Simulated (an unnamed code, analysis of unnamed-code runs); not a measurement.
# VPO5 (Cc): a line between two O sites for an added hole

Question: does an added hole stay on the O atom where it is started in VPO5 (Cc), and if so, how high is the barrier for a hop to another O site nearby? Model: a cell of 56 host atoms.

Program: the unnamed code. Level of theory: plane-wave PAW DFT, PBEsol+U; relaxation of all atoms of a supercell at fixed charge in a uniform background; PAW set soft_1. Results are calculated unless marked as measured.

Report form: the programs' logs are mostly left out.

**1. The structure**

The cell holds 56 atoms: 8 V, 8 P and 40 O. Cell: a = 10.102 Å, b = 7.650 Å, c = 10.074 Å, α = 67.9°, β = 75.3°, γ = 67.5°. It derives from VPO5 (space group Cc). Nearest the centre at fractional (0.365, 0.524, 0.514): P10 at 0.91 Å, O18 at 1.25 Å, O45 at 1.25 Å, O42 at 2.15 Å, O22 at 2.21 Å, O27 at 2.60 Å, V7 at 2.74 Å, V8 at 2.96 Å.

Hubbard terms: O p 8.0 eV. They were chosen, not fitted, to curb self-interaction in the shells named, the trial site's among them. The two sites are O18 and O45. The cell's shortest repeat is 7.6 Å.

**2. The cell without the carrier**

The neutral cell is relaxed first, from small random displacements, so that bond lengths and moments with the carrier can be set beside those of a relaxed cell without it.

File neutral.relax/input.yaml:

```yaml
crystal:
  lattice:
    - [-3.25066039, 7.01277017, 6.50411928]
    - [3.98181432, 0.0, 6.53168011]
    - [7.23247471, 7.01277017, 0.02756083]
  atoms:
    - { symbol: V, position: [0.49122, 0.971907, 0.240999] }
    - { symbol: V, position: [0.49122, 0.971907, 0.740999] }
    - { symbol: V, position: [0.99122, 0.471907, 0.240999] }
    - { symbol: V, position: [0.99122, 0.471907, 0.740999] }
    - { symbol: V, position: [0.009001, 0.954127, 0.25878] }
    - { symbol: V, position: [0.009001, 0.954127, 0.75878] }
    - { symbol: V, position: [0.509001, 0.454127, 0.25878] }
    - { symbol: V, position: [0.509001, 0.454127, 0.75878] }
[... 44 atom lines left out ...]
    - { symbol: O, position: [0.046066, 0.722339, 0.295458] }
    - { symbol: O, position: [0.046066, 0.722339, 0.795458] }
    - { symbol: O, position: [0.546066, 0.222339, 0.295458] }
    - { symbol: O, position: [0.546066, 0.222339, 0.795458] }
basis:
  ecutwfc: 420
  xc_grid: 2
hamiltonian:
  xc: pbesol
  hubbard:
    sites: [{ species: O, l: p, u_eff: 8.0 }]
    projectors: ortho-atomic
  pseudopotentials: { kind: paw, paw: { folder: soft_1 }, xc_functional: pbe }
kpoints:
  mp_grid: { grid: [1, 1, 1] }
scf:
  occupations: { method: fermi_dirac, width: 0.01 }
  max_iter: 120
  lower_state_search: "off"
output:
  forces: true
relax:
  f_tol: 0.02
  max_steps: 70
  random_displacement: { amplitude: 0.04, seed: 3202 }
checkpoint:
  write: "../neutral.relax.run"
  compress: false
  write_wavefunctions: true
  write_every: 100000
```

On the command line:

```sh
$ dft run input.yaml --threads 8 --pin off --max-ram 18841MiB --backend cpu --events-out ev --progress --plain --runs-dir out
```

Elapsed: 17 s, on 8 threads of Arm Neoverse V1, shared host; peak memory 0.91 GiB.

The largest displacement from an ideal site is 0.080 Å.

**3. The hole on the first site**

The nearest neighbour or neighbours of the site start displaced and the site's starting moment is changed by the carrier's spin, since a carrier doesn't trap itself in the undistorted lattice.

File A.relax/input.yaml:

```yaml
crystal:
  lattice:
    - [-3.25066039, 7.01277017, 6.50411928]
    - [3.98181432, 0.0, 6.53168011]
    - [7.23247471, 7.01277017, 0.02756083]
  atoms:
    - { symbol: V, position: [0.490572, 0.973399, 0.238407] }
    - { symbol: V, position: [0.490757, 0.973467, 0.738634] }
    - { symbol: V, position: [0.990546, 0.472972, 0.238744] }
    - { symbol: V, position: [0.990628, 0.472926, 0.738789] }
    - { symbol: V, position: [0.011658, 0.951943, 0.259609] }
    - { symbol: V, position: [0.011733, 0.952069, 0.759607] }
    - { symbol: V, position: [0.511337, 0.452398, 0.259469] }
    - { symbol: V, position: [0.51135, 0.452663, 0.759417] }
[... 44 atom lines left out ...]
    - { symbol: O, position: [0.051256, 0.721602, 0.297691] }
    - { symbol: O, position: [0.051265, 0.721732, 0.797817] }
    - { symbol: O, position: [0.55097, 0.222065, 0.297455] }
    - { symbol: O, position: [0.550961, 0.222303, 0.797526] }
total_charge: 1
basis:
  ecutwfc: 420
  xc_grid: 2
hamiltonian:
  xc: pbesol
  hubbard:
    sites: [{ species: O, l: p, u_eff: 8.0 }]
    projectors: ortho-atomic
  pseudopotentials: { kind: paw, paw: { folder: soft_1 }, xc_functional: pbe }
kpoints:
  mp_grid: { grid: [1, 1, 1] }
magnetization:
  spin_polarized: true
  initial_magnetization: 1
  spin_locking: { lock_magnetization: hard }
scf:
  occupations: { method: fermi_dirac, width: 0.01 }
  max_iter: 120
  lower_state_search: "off"
output:
  forces: true
relax:
  f_tol: 0.015
  max_steps: 70
  escape_saddle: false
checkpoint:
  write: "../A.relax.run"
  compress: false
  write_wavefunctions: true
  write_every: 100000
```

The job ended after 1.7 min (8 threads; peak memory 1.3 GiB).

Step by step:

```csv
step,energy less that of the first step (eV),largest force component (eV/Å)
1,0.0000,4.9163
2,-0.4451,2.7151
3,-0.7061,0.6726
4,-0.7496,0.3961
5,-0.7644,0.1512
6,-0.7686,0.0845
7,-0.7704,0.0443
8,-0.7712,0.0343
9,-0.7701,0.0688
10,-0.7720,0.0172
11,-0.7721,0.0119
```

Relaxation step 9 was tried and not accepted.

The atoms that moved most (Å):

```csv
atom,dx,dy,dz,length
V8,0.029,0.166,0.082,0.187
O18,0.070,-0.133,0.011,0.151
O28,-0.023,0.130,0.007,0.132
O40,0.049,-0.104,-0.043,0.123
O36,0.042,0.081,0.053,0.106
O52,0.090,-0.014,-0.042,0.101
P16,0.023,0.090,0.039,0.100
O42,-0.026,-0.059,-0.057,0.086
```

The moves above count from the input, in which the site's nearest neighbours were already displaced; the distances below compare with the cell without the carrier.

Distances from O18 without and with the hole:

```csv
atom,without (Å),with (Å)
P10,1.52,1.67
V8,1.85,2.15
O22,2.45,2.50
O42,2.48,2.46
O45,2.48,2.47
```

The largest changes of the moments are 0.71 μB on O18, -0.02 μB on V8 and 0.02 μB on O45. The largest part sits on the chosen site.

**4. The hole on the second site**

The same start is made on the second site, to get the end of the hop.

File B.relax/input.yaml:

```yaml
crystal:
  lattice:
    - [-3.25066039, 7.01277017, 6.50411928]
    - [3.98181432, 0.0, 6.53168011]
    - [7.23247471, 7.01277017, 0.02756083]
  atoms:
    - { symbol: V, position: [0.490572, 0.973399, 0.238407] }
    - { symbol: V, position: [0.490757, 0.973467, 0.738634] }
[... 7 atom lines left out ...]
    - { symbol: P, position: [0.309988, 0.431223, 0.586843] }
[... 7 atom lines left out ...]
    - { symbol: O, position: [0.380983, 0.531227, 0.631712] }
[... 3 atom lines left out ...]
    - { symbol: O, position: [0.377689, 0.215482, 0.627107] }
[... 4 atom lines left out ...]
    - { symbol: O, position: [0.622923, 0.470004, 0.372366] }
[... 14 atom lines left out ...]
    - { symbol: O, position: [0.153171, 0.505404, 0.603564] }
[... 2 atom lines left out ...]
    - { symbol: O, position: [0.356184, 0.501111, 0.40367], spin: 1.0 }
[... 10 atom lines left out ...]
    - { symbol: O, position: [0.550961, 0.222303, 0.797526] }
total_charge: 1
basis:
  ecutwfc: 420
  xc_grid: 2
hamiltonian:
  xc: pbesol
  hubbard:
    sites: [{ species: O, l: p, u_eff: 8.0 }]
    projectors: ortho-atomic
  pseudopotentials: { kind: paw, paw: { folder: soft_1 }, xc_functional: pbe }
kpoints:
  mp_grid: { grid: [1, 1, 1] }
magnetization:
  spin_polarized: true
  initial_magnetization: 1
  spin_locking: { lock_magnetization: hard }
scf:
  occupations: { method: fermi_dirac, width: 0.01 }
  max_iter: 120
  lower_state_search: "off"
output:
  forces: true
relax:
  f_tol: 0.015
  max_steps: 70
  escape_saddle: false
checkpoint:
  write: "../B.relax.run"
  compress: false
  write_wavefunctions: true
  write_every: 100000
```

Elapsed: 1.8 min, on 8 threads; peak memory 1.3 GiB.

Distances from O45 without and with the hole:

```csv
atom,without (Å),with (Å)
P10,1.51,1.64
V7,1.87,2.11
O18,2.48,2.43
O42,2.48,2.43
```

The largest changes of the moments are 0.70 μB on O45, -0.03 μB on V7 and 0.02 μB on O55. The largest part sits on the chosen site.

**5. Points on the line between the two structures**

All atoms move on the straight line between the two relaxed structures, 2.73 amu^1/2 Å long in mass-weighted terms. Each point starts from the state of the point before, once from either end, so that both localised states can be followed; the midpoint is also started with the carrier shared.

File A.x0500/input.yaml:

```yaml
crystal:
  lattice:
    - [-3.25066039, 7.01277017, 6.50411928]
    - [3.98181432, 0.0, 6.53168011]
    - [7.23247471, 7.01277017, 0.02756083]
  atoms:
    - { symbol: V, position: [0.489862, 0.972362, 0.235575] }
    - { symbol: V, position: [0.492655, 0.968333, 0.740932] }
[... 7 atom lines left out ...]
    - { symbol: P, position: [0.30688, 0.433576, 0.569605] }
[... 7 atom lines left out ...]
    - { symbol: O, position: [0.371204, 0.540334, 0.632012], spin: 1.0 }
[... 3 atom lines left out ...]
    - { symbol: O, position: [0.377474, 0.215969, 0.625082] }
[... 4 atom lines left out ...]
    - { symbol: O, position: [0.615146, 0.472083, 0.375499] }
[... 14 atom lines left out ...]
    - { symbol: O, position: [0.148403, 0.50369, 0.599085] }
[... 2 atom lines left out ...]
    - { symbol: O, position: [0.352171, 0.51401, 0.403746] }
[... 10 atom lines left out ...]
    - { symbol: O, position: [0.551699, 0.224423, 0.799126] }
total_charge: 1
basis:
  ecutwfc: 420
  xc_grid: 2
hamiltonian:
  xc: pbesol
  hubbard:
    sites: [{ species: O, l: p, u_eff: 8.0 }]
    projectors: ortho-atomic
  pseudopotentials: { kind: paw, paw: { folder: soft_1 }, xc_functional: pbe }
kpoints:
  mp_grid: { grid: [1, 1, 1] }
magnetization:
  spin_polarized: true
  initial_magnetization: 1
  spin_locking: { lock_magnetization: hard }
scf:
  occupations: { method: fermi_dirac, width: 0.01 }
  max_iter: 120
  lower_state_search: "off"
output:
  forces: true
  eigenvalues: true
  eigenstates: { localisation: true }
  write_density: true
  write_potential: true
  volumetric_format: npy
checkpoint:
  read: "../A.x0375.run"
  write: "../A.x0500.run"
  compress: false
  write_wavefunctions: true
  write_every: 100000
```

Run time: 13 s. Hardware: 8 threads; peak memory 1.3 GiB; 95 s of CPU time.

States next to the filling edge at the first k-point, on the run's own zero (eigenstates.tsv). The participation number counts the atoms that a state is spread over, of 56; bands count from 0.

```csv
spin,band,energy (eV),occupation,participation,largest share on,share
down,185,1.425,1.00,17.1,O23,0.12
down,186,1.452,1.00,16.6,O25,0.15
down,187,1.497,1.00,17.6,O45,0.14
down,188,1.716,1.00,20.4,O45,0.10
down,189,1.811,1.00,26.2,O45,0.10
down,190,1.867,1.00,18.3,O47,0.09
down,191,3.773,0.00,2.8,V8,0.58
down,192,4.194,0.00,3.0,V2,0.54
down,193,4.486,0.00,6.3,V3,0.24
down,194,4.542,0.00,7.7,V6,0.25
down,195,4.648,0.00,4.6,V4,0.43
up,186,1.419,1.00,16.7,O23,0.13
up,187,1.434,1.00,15.1,O25,0.15
up,188,1.449,1.00,15.5,O25,0.13
up,189,1.691,1.00,24.6,O41,0.08
up,190,1.785,1.00,27.9,O33,0.07
up,191,1.863,1.00,17.6,O47,0.09
up,192,4.019,0.00,1.9,V8,0.71
up,193,4.230,0.00,2.8,V2,0.55
up,194,4.487,0.00,6.2,V3,0.23
up,195,4.558,0.00,7.2,V6,0.23
up,196,4.651,0.00,4.1,V4,0.46
```

Under PBEsol+U (8 eV) at the zone centre alone, the highest filled state is spin down, spread over 18 of 56 atoms, and the lowest empty one, 1.91 eV above it, is spin down, spread over 3 of 56 atoms.

The largest moments in the atoms' spheres: O18 0.63, O45 0.07, V8 -0.03, O42 0.02, O40 0.02, O46 0.02 μB.

Spin density in the ac plane at fractional y = 0.524, through the centre, with atoms of V and P and O within 0.45 Å of it.

Ten even steps from '_' (0.0 e/Å³) to '@' (1.2 e/Å³), each cell a mean:
```
________________________________________________________
________________________________________________________
________________________________________________________
________________________________________________________
________________________________________________________
________________________________________________________
__________________....__________________________________
________________..##%%__________________________________
__________________==%%**..______________________________
____________________--@@--______________________________
______________________::..______________________________
________________________________________________________
________________________________________________________
____________________..__________________________________
__________________....__________________________________
________________________________________________________
________________________________________________________
________________________________________________________
________________________________________________________
________________________________________________________
________________________________________________________
________________________________________________________
________________________________________________________
________________________________________________________
```
Columns run along a (10.1 Å), rows up along c (10.1 Å). Atoms in or near the plane, at fractional coordinates: V at (0.99, 0.24), V at (0.99, 0.74), P at (0.68, 0.43), P at (0.69, 0.94), O at (0.38, 0.13), O at (0.37, 0.63), O at (0.62, 0.38), O at (0.63, 0.88), O at (0.84, 0.40), O at (0.85, 0.90), O at (0.65, 0.10), O at (0.64, 0.60), O at (0.15, 0.10), O at (0.15, 0.60) and more.

[end of part 1 of 2]

[Logs are printed without paths, hosts, clocks, repeated set-up lines and the standing remarks that a program may print on its own settings, such as how far it seeks lower states.]

[Hosts, paths, dates, database ids (printed as entryN), source tags and the programs' standing remarks are cut or masked in the printed files.]
